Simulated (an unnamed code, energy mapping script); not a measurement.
# EuGe3Ir: energy mapping under PBE+U (6 eV)

Aim: the exchange couplings of EuGe3Ir from the energies of a few collinear orders, and the ordering temperature that they give.

Main program and level: unnamed code; PBE with U = 6 eV on Eu f, ortho-atomic projectors; plane waves, U on orthogonalised atomic orbitals unless named otherwise, collinear spin, no spin–orbit coupling.

**What experiment says.**

For EuIrGe3, tetragonal BaNiSn3-type (In-flux-grown single crystal), “Magnetic properties and complex magnetic phase diagram in non centrosymmetric EuRhGe3 and EuIrGe3 single crystals” (2015, arxiv:1503.00936) gives, by magnetic susceptibility at 0.1 T: ordering temperature (TN1, paramagnetic to amplitude-modulated AFM) 12.4 K [measured in 0.1 T; upper transition, into the incommensurate amplitude-modulated phase …].

Report form: the programs' logs are mostly left out.

**1. The structure**

It takes space group I4mm (No. 107, tetragonal). The conventional cell has a = 4.472 Å, b = 4.472 Å, c = 10.135 Å, α = 90.00°, β = 90.00°, γ = 90.00°. Nearest to Eu lie 12 Ge at 3.28 to 3.42 Å and 5 Ir at 3.52 Å. Nearest to Ge lie 2 Ir at 2.47 Å and 6 Ge at 2.77 to 3.16 Å and 4 Eu at 3.34 to 3.42 Å. Nearest to Ge lie 1 Ir at 2.40 Å and 4 Ge at 2.77 Å and 4 Eu at 3.28 Å. Nearest to Ir lie 5 Ge at 2.40 to 2.47 Å and 5 Eu at 3.52 Å. Farther neighbours are not listed.

The cell comes from a database of computed structures, and need not be the one that the compound takes in experiment.

The U corrects the self-interaction that lets semilocal functionals spread d and f electrons too far. Its value here is typed, not computed.

**2. Order 1: parallel, cell A of 10 atoms**

The parallel order is the zero of energy for this cell and mesh.

input.yaml

```yaml
crystal:
  lattice:
    - [2.236154, -2.236154, -5.067373]
    - [2.236154, -2.236154, 5.067373]
    - [-4.472308, -4.472308, 0.0]
  atoms:
    - { symbol: Eu, position: [0.499649, 0.500351, 0.5], spin: 7.0 }
    - { symbol: Eu, position: [0.999649, 0.000351, 0.0], spin: 7.0 }
    - { symbol: Ge, position: [0.504924, 0.995076, 0.25] }
    - { symbol: Ge, position: [0.004924, 0.495076, 0.75] }
    - { symbol: Ge, position: [0.004924, 0.495076, 0.25] }
    - { symbol: Ge, position: [0.504924, 0.995076, 0.75] }
    - { symbol: Ge, position: [0.915619, 0.084381, 0.5] }
    - { symbol: Ge, position: [0.415619, 0.584381, 0.0] }
    - { symbol: Ir, position: [0.152284, 0.847716, 0.5] }
    - { symbol: Ir, position: [0.652284, 0.347716, 0.0] }
magnetization:
  spin_polarized: true
kpoints:
  mp_grid: { grid: [8, 8, 7] }
hamiltonian:
  xc: pbe
  hubbard:
    sites:
      - { species: Eu, l: f, u_eff: 6.0 }
      - { site: 0, l: f, u_eff: 6.0, starting_ns: [{ spin: up, occupation_matrix: eu1_major }, { spin: down, occupation_matrix: eu1_minor }] }
      - { site: 1, l: f, u_eff: 6.0, starting_ns: [{ spin: up, occupation_matrix: eu1_major }, { spin: down, occupation_matrix: eu1_minor }] }
    projectors: ortho-atomic
    occupation_matrices:
      eu1_major:
        matrix:
          - [0.987, 0.0, 0.0, 0.0, 0.0, 0.0, 0.0]
          - [0.0, 0.992, 0.0, 0.0, 0.0, -0.003, 0.0]
          - [0.0, 0.0, 0.992, 0.0, 0.0, 0.0, 0.003]
          - [0.0, 0.0, 0.0, 0.992, 0.0, 0.0, 0.0]
          - [0.0, 0.0, 0.0, 0.0, 0.986, 0.0, 0.0]
          - [0.0, -0.003, 0.0, 0.0, 0.0, 0.991, 0.0]
          - [0.0, 0.0, 0.003, 0.0, 0.0, 0.0, 0.991]
      eu1_minor:
        matrix:
          - [0.002, 0.0, 0.0, 0.0, 0.0, 0.0, 0.0]
          - [0.0, 0.001, 0.0, 0.0, 0.0, 0.0, 0.0]
          - [0.0, 0.0, 0.001, 0.0, 0.0, 0.0, 0.0]
          - [0.0, 0.0, 0.0, 0.002, 0.0, 0.0, 0.0]
          - [0.0, 0.0, 0.0, 0.0, 0.002, 0.0, 0.0]
          - [0.0, 0.0, 0.0, 0.0, 0.0, 0.001, 0.0]
          - [0.0, 0.0, 0.0, 0.0, 0.0, 0.0, 0.001]
scf:
  occupations: { method: fermi_dirac, width: 0.1 }
output:
  eigenvalues: true
```

Started as:

```console
dft run input.yaml --threads 8 --pin off --max-ram 61440MiB --backend cuda --events-out ev --progress --plain --runs-dir out --max-vram 78GiB
```

It took 7.3 s on 1 × NVIDIA GB200 with 8 threads of Arm Neoverse V2, shared host; peak memory 1.7 GiB.

Spin moment in the sphere by atom:

```csv
atom,spin moment in the sphere (μB)
Eu1,6.91
Eu2,6.91
Ge3,-0.01
Ge4,-0.01
Ge5,-0.01
Ge6,-0.01
Ge7,-0.01
Ge8,-0.01
Ir9,-0.03
Ir10,-0.03
```

The run ends ferromagnetic.

**3. Run 2 (compensated +−; cell A, 10 atoms)**

This order reverses 4 of the 4 neighbours at 4.47 Å, 4 of the 8 neighbours at 5.97 Å and 0 of the 4 neighbours at 6.33 Å, counted for an average magnetic atom.

Edit input.yaml of step 2 so:

```diff
@@ -7,3 +7,3 @@
     - { symbol: Eu, position: [0.499649, 0.500351, 0.5], spin: 7.0 }
-    - { symbol: Eu, position: [0.999649, 0.000351, 0.0], spin: 7.0 }
+    - { symbol: Eu, position: [0.999649, 0.000351, 0.0], spin: -7.0 }
     - { symbol: Ge, position: [0.504924, 0.995076, 0.25] }
@@ -26,3 +26,3 @@
       - { site: 0, l: f, u_eff: 6.0, starting_ns: [{ spin: up, occupation_matrix: eu1_major }, { spin: down, occupation_matrix: eu1_minor }] }
-      - { site: 1, l: f, u_eff: 6.0, starting_ns: [{ spin: up, occupation_matrix: eu1_major }, { spin: down, occupation_matrix: eu1_minor }] }
+      - { site: 1, l: f, u_eff: 6.0, starting_ns: [{ spin: up, occupation_matrix: eu1_minor }, { spin: down, occupation_matrix: eu1_major }] }
     projectors: ortho-atomic
```

Run time: 6.7 s. Hardware: 1 × NVIDIA GB200 with 8 threads; peak memory 1.7 GiB.

Spin moment in the sphere by atom:

```csv
atom,spin moment in the sphere (μB)
Eu1,6.92
Eu2,-6.92
Ge3,0.00
Ge4,0.00
Ge5,0.00
Ge6,0.00
Ge7,0.00
Ge8,0.00
Ir9,-0.01
Ir10,0.01
```

The run ends antiferromagnetic, 1.75 meV a magnetic atom below the parallel order of its cell (energies taken at zero occupation width, not the printed F).

**4. Run 3 (parallel; cell B, 10 atoms)**

A new cell needs its own zero of energy.

This run holds the same structure in another cell (a 5.973 → 4.472 Å, b 5.973 → 4.472 Å, c 6.325 → 10.135 Å, γ 116.1 → 90.0°).

input.yaml

```yaml
crystal:
  lattice:
    - [0.0, -4.472308, 0.0]
    - [-4.472308, 0.0, 0.0]
    - [0.0, 0.0, -10.134746]
  atoms:
    - { symbol: Eu, position: [0.5, 0.5, 0.499649], spin: 7.0 }
    - { symbol: Eu, position: [0.0, 0.0, 0.999649], spin: 7.0 }
    - { symbol: Ge, position: [0.5, 0.0, 0.254924] }
    - { symbol: Ge, position: [0.0, 0.5, 0.754924] }
    - { symbol: Ge, position: [0.0, 0.5, 0.254924] }
    - { symbol: Ge, position: [0.5, 0.0, 0.754924] }
    - { symbol: Ge, position: [0.5, 0.5, 0.915619] }
    - { symbol: Ge, position: [0.0, 0.0, 0.415619] }
    - { symbol: Ir, position: [0.5, 0.5, 0.152284] }
    - { symbol: Ir, position: [0.0, 0.0, 0.652284] }
magnetization:
  spin_polarized: true
kpoints:
  mp_grid: { grid: [10, 10, 5] }
hamiltonian:
  xc: pbe
  hubbard:
    sites:
      - { species: Eu, l: f, u_eff: 6.0 }
      - { site: 0, l: f, u_eff: 6.0, starting_ns: [{ spin: up, occupation_matrix: eu1_major }, { spin: down, occupation_matrix: eu1_minor }] }
      - { site: 1, l: f, u_eff: 6.0, starting_ns: [{ spin: up, occupation_matrix: eu1_major }, { spin: down, occupation_matrix: eu1_minor }] }
    projectors: ortho-atomic
    occupation_matrices:
      eu1_major:
        matrix:
          - [0.987, 0.0, 0.0, 0.0, 0.0, 0.0, 0.0]
          - [0.0, 0.992, 0.0, 0.0, 0.0, -0.003, 0.0]
          - [0.0, 0.0, 0.992, 0.0, 0.0, 0.0, 0.003]
          - [0.0, 0.0, 0.0, 0.992, 0.0, 0.0, 0.0]
          - [0.0, 0.0, 0.0, 0.0, 0.986, 0.0, 0.0]
          - [0.0, -0.003, 0.0, 0.0, 0.0, 0.991, 0.0]
          - [0.0, 0.0, 0.003, 0.0, 0.0, 0.0, 0.991]
      eu1_minor:
        matrix:
          - [0.002, 0.0, 0.0, 0.0, 0.0, 0.0, 0.0]
          - [0.0, 0.001, 0.0, 0.0, 0.0, 0.0, 0.0]
          - [0.0, 0.0, 0.001, 0.0, 0.0, 0.0, 0.0]
          - [0.0, 0.0, 0.0, 0.002, 0.0, 0.0, 0.0]
          - [0.0, 0.0, 0.0, 0.0, 0.002, 0.0, 0.0]
          - [0.0, 0.0, 0.0, 0.0, 0.0, 0.001, 0.0]
          - [0.0, 0.0, 0.0, 0.0, 0.0, 0.0, 0.001]
scf:
  occupations: { method: fermi_dirac, width: 0.1 }
output:
  eigenvalues: true
```

It took 2.7 s on 1 × NVIDIA GB200 with 8 threads; peak memory 1.6 GiB; 6.8 s of CPU time.

The run ends ferromagnetic. For each magnetic atom its energy differs from the parallel run of the first cell by 0.86 meV, an error that one common reference would have brought in.

**5. Compensated +− start in cell B (10 atoms)**

This order reverses 0 of the 4 neighbours at 4.47 Å, 8 of the 8 neighbours at 5.97 Å and 0 of the 4 neighbours at 6.33 Å, counted for an average magnetic atom.

Edit input.yaml of step 4 so:

```diff
@@ -7,3 +7,3 @@
     - { symbol: Eu, position: [0.5, 0.5, 0.499649], spin: 7.0 }
-    - { symbol: Eu, position: [0.0, 0.0, 0.999649], spin: 7.0 }
+    - { symbol: Eu, position: [0.0, 0.0, 0.999649], spin: -7.0 }
     - { symbol: Ge, position: [0.5, 0.0, 0.254924] }
@@ -26,3 +26,3 @@
       - { site: 0, l: f, u_eff: 6.0, starting_ns: [{ spin: up, occupation_matrix: eu1_major }, { spin: down, occupation_matrix: eu1_minor }] }
-      - { site: 1, l: f, u_eff: 6.0, starting_ns: [{ spin: up, occupation_matrix: eu1_major }, { spin: down, occupation_matrix: eu1_minor }] }
+      - { site: 1, l: f, u_eff: 6.0, starting_ns: [{ spin: up, occupation_matrix: eu1_minor }, { spin: down, occupation_matrix: eu1_major }] }
     projectors: ortho-atomic
```

Elapsed: 2.5 s, on 1 × NVIDIA GB200 with 8 threads; peak memory 1.7 GiB.

The run ends antiferromagnetic, 2.79 meV a magnetic atom below the parallel order of its cell (energies taken at zero occupation width, not the printed F).

**6. Run 5 (parallel; cell C, 10 atoms)**

This run holds the same structure in another cell (b 4.472 → 5.973 Å, c 10.135 → 8.700 Å, α 90.0 → 72.4°, β 90.0 → 75.1°, γ 90.0 → 68.0°).

input.yaml

```yaml
crystal:
  lattice:
    - [4.472308, 0.0, 0.0]
    - [2.236154, -2.236154, -5.067373]
    - [2.236154, 6.708462, -5.067373]
  atoms:
    - { symbol: Eu, position: [0.000351, 0.9994735, 0.9998245], spin: 7.0 }
    - { symbol: Eu, position: [0.000351, 0.4994735, 0.4998245], spin: 7.0 }
    - { symbol: Ge, position: [0.745076, 0.632386, 0.877462] }
    - { symbol: Ge, position: [0.745076, 0.132386, 0.377462] }
    - { symbol: Ge, position: [0.245076, 0.382386, 0.127462] }
    - { symbol: Ge, position: [0.245076, 0.882386, 0.627462] }
    - { symbol: Ge, position: [0.584381, 0.1234285, 0.7078095] }
    - { symbol: Ge, position: [0.584381, 0.6234285, 0.2078095] }
    - { symbol: Ir, position: [0.347716, 0.478426, 0.826142] }
    - { symbol: Ir, position: [0.347716, 0.978426, 0.326142] }
magnetization:
  spin_polarized: true
kpoints:
  mp_grid: { grid: [11, 11, 11] }
hamiltonian:
  xc: pbe
  hubbard:
    sites:
      - { species: Eu, l: f, u_eff: 6.0 }
      - { site: 0, l: f, u_eff: 6.0, starting_ns: [{ spin: up, occupation_matrix: eu1_major }, { spin: down, occupation_matrix: eu1_minor }] }
      - { site: 1, l: f, u_eff: 6.0, starting_ns: [{ spin: up, occupation_matrix: eu1_major }, { spin: down, occupation_matrix: eu1_minor }] }
    projectors: ortho-atomic
    occupation_matrices:
      eu1_major:
        matrix:
          - [0.987, 0.0, 0.0, 0.0, 0.0, 0.0, 0.0]
          - [0.0, 0.992, 0.0, 0.0, 0.0, -0.003, 0.0]
          - [0.0, 0.0, 0.992, 0.0, 0.0, 0.0, 0.003]
          - [0.0, 0.0, 0.0, 0.992, 0.0, 0.0, 0.0]
          - [0.0, 0.0, 0.0, 0.0, 0.986, 0.0, 0.0]
          - [0.0, -0.003, 0.0, 0.0, 0.0, 0.991, 0.0]
          - [0.0, 0.0, 0.003, 0.0, 0.0, 0.0, 0.991]
      eu1_minor:
        matrix:
          - [0.002, 0.0, 0.0, 0.0, 0.0, 0.0, 0.0]
          - [0.0, 0.001, 0.0, 0.0, 0.0, 0.0, 0.0]
          - [0.0, 0.0, 0.001, 0.0, 0.0, 0.0, 0.0]
          - [0.0, 0.0, 0.0, 0.002, 0.0, 0.0, 0.0]
          - [0.0, 0.0, 0.0, 0.0, 0.002, 0.0, 0.0]
          - [0.0, 0.0, 0.0, 0.0, 0.0, 0.001, 0.0]
          - [0.0, 0.0, 0.0, 0.0, 0.0, 0.0, 0.001]
scf:
  occupations: { method: fermi_dirac, width: 0.1 }
output:
  eigenvalues: true
```

Wall time 25 s (1 × NVIDIA GB200 with 8 threads); peak memory 3.9 GiB; 2.5 min of CPU time.

The run ends ferromagnetic. For each magnetic atom its energy differs from the parallel run of the first cell by -1.10 meV, an error that one common reference would have brought in.

**7. Order 6: compensated +−, cell C of 10 atoms**

This order reverses 2 of the 4 neighbours at 4.47 Å, 4 of the 8 neighbours at 5.97 Å and 4 of the 4 neighbours at 6.33 Å, counted for an average magnetic atom.

Edit input.yaml of step 6 so:

```diff
@@ -7,3 +7,3 @@
     - { symbol: Eu, position: [0.000351, 0.9994735, 0.9998245], spin: 7.0 }
-    - { symbol: Eu, position: [0.000351, 0.4994735, 0.4998245], spin: 7.0 }
+    - { symbol: Eu, position: [0.000351, 0.4994735, 0.4998245], spin: -7.0 }
     - { symbol: Ge, position: [0.745076, 0.632386, 0.877462] }
@@ -26,3 +26,3 @@
       - { site: 0, l: f, u_eff: 6.0, starting_ns: [{ spin: up, occupation_matrix: eu1_major }, { spin: down, occupation_matrix: eu1_minor }] }
-      - { site: 1, l: f, u_eff: 6.0, starting_ns: [{ spin: up, occupation_matrix: eu1_major }, { spin: down, occupation_matrix: eu1_minor }] }
+      - { site: 1, l: f, u_eff: 6.0, starting_ns: [{ spin: up, occupation_matrix: eu1_minor }, { spin: down, occupation_matrix: eu1_major }] }
     projectors: ortho-atomic
```

The job ended after 25 s (1 × NVIDIA GB200 with 8 threads; peak memory 3.9 GiB; 2.6 min of CPU time).

The run ends antiferromagnetic, 2.89 meV a magnetic atom below the parallel order of its cell (energies taken at zero occupation width, not the printed F).

**8. Parallel start in cell D (15 atoms)**

The parallel order again, as the reference for this cell.

input.yaml

```yaml
crystal:
  lattice:
    - [2.236154, -2.236154, -5.067373]
    - [2.236154, -2.236154, 5.067373]
    - [-8.944616, -4.472308, 0.0]
  atoms:
    - { symbol: Eu, position: [0.332982333, 0.333684333, 0.666666667], spin: 7.0 }
    - { symbol: Eu, position: [0.666315667, 0.667017667, 0.333333333], spin: 7.0 }
    - { symbol: Eu, position: [0.999649, 0.000351, 0.0], spin: 7.0 }
    - { symbol: Ge, position: [0.254924, 0.745076, 0.5] }
    - { symbol: Ge, position: [0.588257333, 0.078409333, 0.166666667] }
    - { symbol: Ge, position: [0.921590667, 0.411742667, 0.833333333] }
    - { symbol: Ge, position: [0.754924, 0.245076, 0.5] }
    - { symbol: Ge, position: [0.088257333, 0.578409333, 0.166666667] }
    - { symbol: Ge, position: [0.421590667, 0.911742667, 0.833333333] }
    - { symbol: Ge, position: [0.748952333, 0.917714333, 0.666666667] }
    - { symbol: Ge, position: [0.082285667, 0.251047667, 0.333333333] }
    - { symbol: Ge, position: [0.415619, 0.584381, 0.0] }
    - { symbol: Ir, position: [0.985617333, 0.681049333, 0.666666667] }
    - { symbol: Ir, position: [0.318950667, 0.014382667, 0.333333333] }
    - { symbol: Ir, position: [0.652284, 0.347716, 0.0] }
magnetization:
  spin_polarized: true
kpoints:
  mp_grid: { grid: [9, 9, 9] }
hamiltonian:
  xc: pbe
  hubbard:
    sites:
      - { species: Eu, l: f, u_eff: 6.0 }
      - { site: 0, l: f, u_eff: 6.0, starting_ns: [{ spin: up, occupation_matrix: eu1_major }, { spin: down, occupation_matrix: eu1_minor }] }
      - { site: 1, l: f, u_eff: 6.0, starting_ns: [{ spin: up, occupation_matrix: eu1_major }, { spin: down, occupation_matrix: eu1_minor }] }
      - { site: 2, l: f, u_eff: 6.0, starting_ns: [{ spin: up, occupation_matrix: eu1_major }, { spin: down, occupation_matrix: eu1_minor }] }
    projectors: ortho-atomic
    occupation_matrices:
      eu1_major:
        matrix:
          - [0.987, 0.0, 0.0, 0.0, 0.0, 0.0, 0.0]
          - [0.0, 0.992, 0.0, 0.0, 0.0, -0.003, 0.0]
          - [0.0, 0.0, 0.992, 0.0, 0.0, 0.0, 0.003]
          - [0.0, 0.0, 0.0, 0.992, 0.0, 0.0, 0.0]
          - [0.0, 0.0, 0.0, 0.0, 0.986, 0.0, 0.0]
          - [0.0, -0.003, 0.0, 0.0, 0.0, 0.991, 0.0]
          - [0.0, 0.0, 0.003, 0.0, 0.0, 0.0, 0.991]
      eu1_minor:
        matrix:
          - [0.002, 0.0, 0.0, 0.0, 0.0, 0.0, 0.0]
          - [0.0, 0.001, 0.0, 0.0, 0.0, 0.0, 0.0]
          - [0.0, 0.0, 0.001, 0.0, 0.0, 0.0, 0.0]
          - [0.0, 0.0, 0.0, 0.002, 0.0, 0.0, 0.0]
          - [0.0, 0.0, 0.0, 0.0, 0.002, 0.0, 0.0]
          - [0.0, 0.0, 0.0, 0.0, 0.0, 0.001, 0.0]
          - [0.0, 0.0, 0.0, 0.0, 0.0, 0.0, 0.001]
scf:
  occupations: { method: fermi_dirac, width: 0.1 }
output:
  eigenvalues: true
```

It took 11 s on 1 × NVIDIA GB200 with 8 threads; peak memory 3.2 GiB.

The run ends ferromagnetic. For each magnetic atom its energy differs from the parallel run of the first cell by -0.96 meV, an error that one common reference would have brought in.

**9. Order 8: uncompensated ++−, cell D of 15 atoms**

This order reverses 2.67 of the 4 neighbours at 4.47 Å, 2.67 of the 8 neighbours at 5.97 Å and 1.33 of the 4 neighbours at 6.33 Å, counted for an average magnetic atom.

Edit input.yaml of step 8 so:

```diff
@@ -8,3 +8,3 @@
     - { symbol: Eu, position: [0.666315667, 0.667017667, 0.333333333], spin: 7.0 }
-    - { symbol: Eu, position: [0.999649, 0.000351, 0.0], spin: 7.0 }
+    - { symbol: Eu, position: [0.999649, 0.000351, 0.0], spin: -7.0 }
     - { symbol: Ge, position: [0.254924, 0.745076, 0.5] }
@@ -32,3 +32,3 @@
       - { site: 1, l: f, u_eff: 6.0, starting_ns: [{ spin: up, occupation_matrix: eu1_major }, { spin: down, occupation_matrix: eu1_minor }] }
-      - { site: 2, l: f, u_eff: 6.0, starting_ns: [{ spin: up, occupation_matrix: eu1_major }, { spin: down, occupation_matrix: eu1_minor }] }
+      - { site: 2, l: f, u_eff: 6.0, starting_ns: [{ spin: up, occupation_matrix: eu1_minor }, { spin: down, occupation_matrix: eu1_major }] }
     projectors: ortho-atomic
```

Elapsed: 12 s, on 1 × NVIDIA GB200 with 8 threads; peak memory 3.3 GiB.

The run ends ferrimagnetic, 2.18 meV a magnetic atom below the parallel order of its cell (energies taken at zero occupation width, not the printed F).

(Continued in part 2 of 2.)

[Logs and program files are shortened in this print: banners, set-up blocks, solver, clock and traceback lines can be left out without a mark of their own.]

[Logs are printed without paths, hosts, clocks, repeated set-up lines and the standing remarks that a program may print on its own settings, such as how far it seeks lower states.]

[Hosts, paths, dates, database ids (printed as entryN), source tags and the programs' standing remarks are cut or masked in the printed files.]

[Where a cell is said to come from a database of computed structures, the database is the Materials Project.]
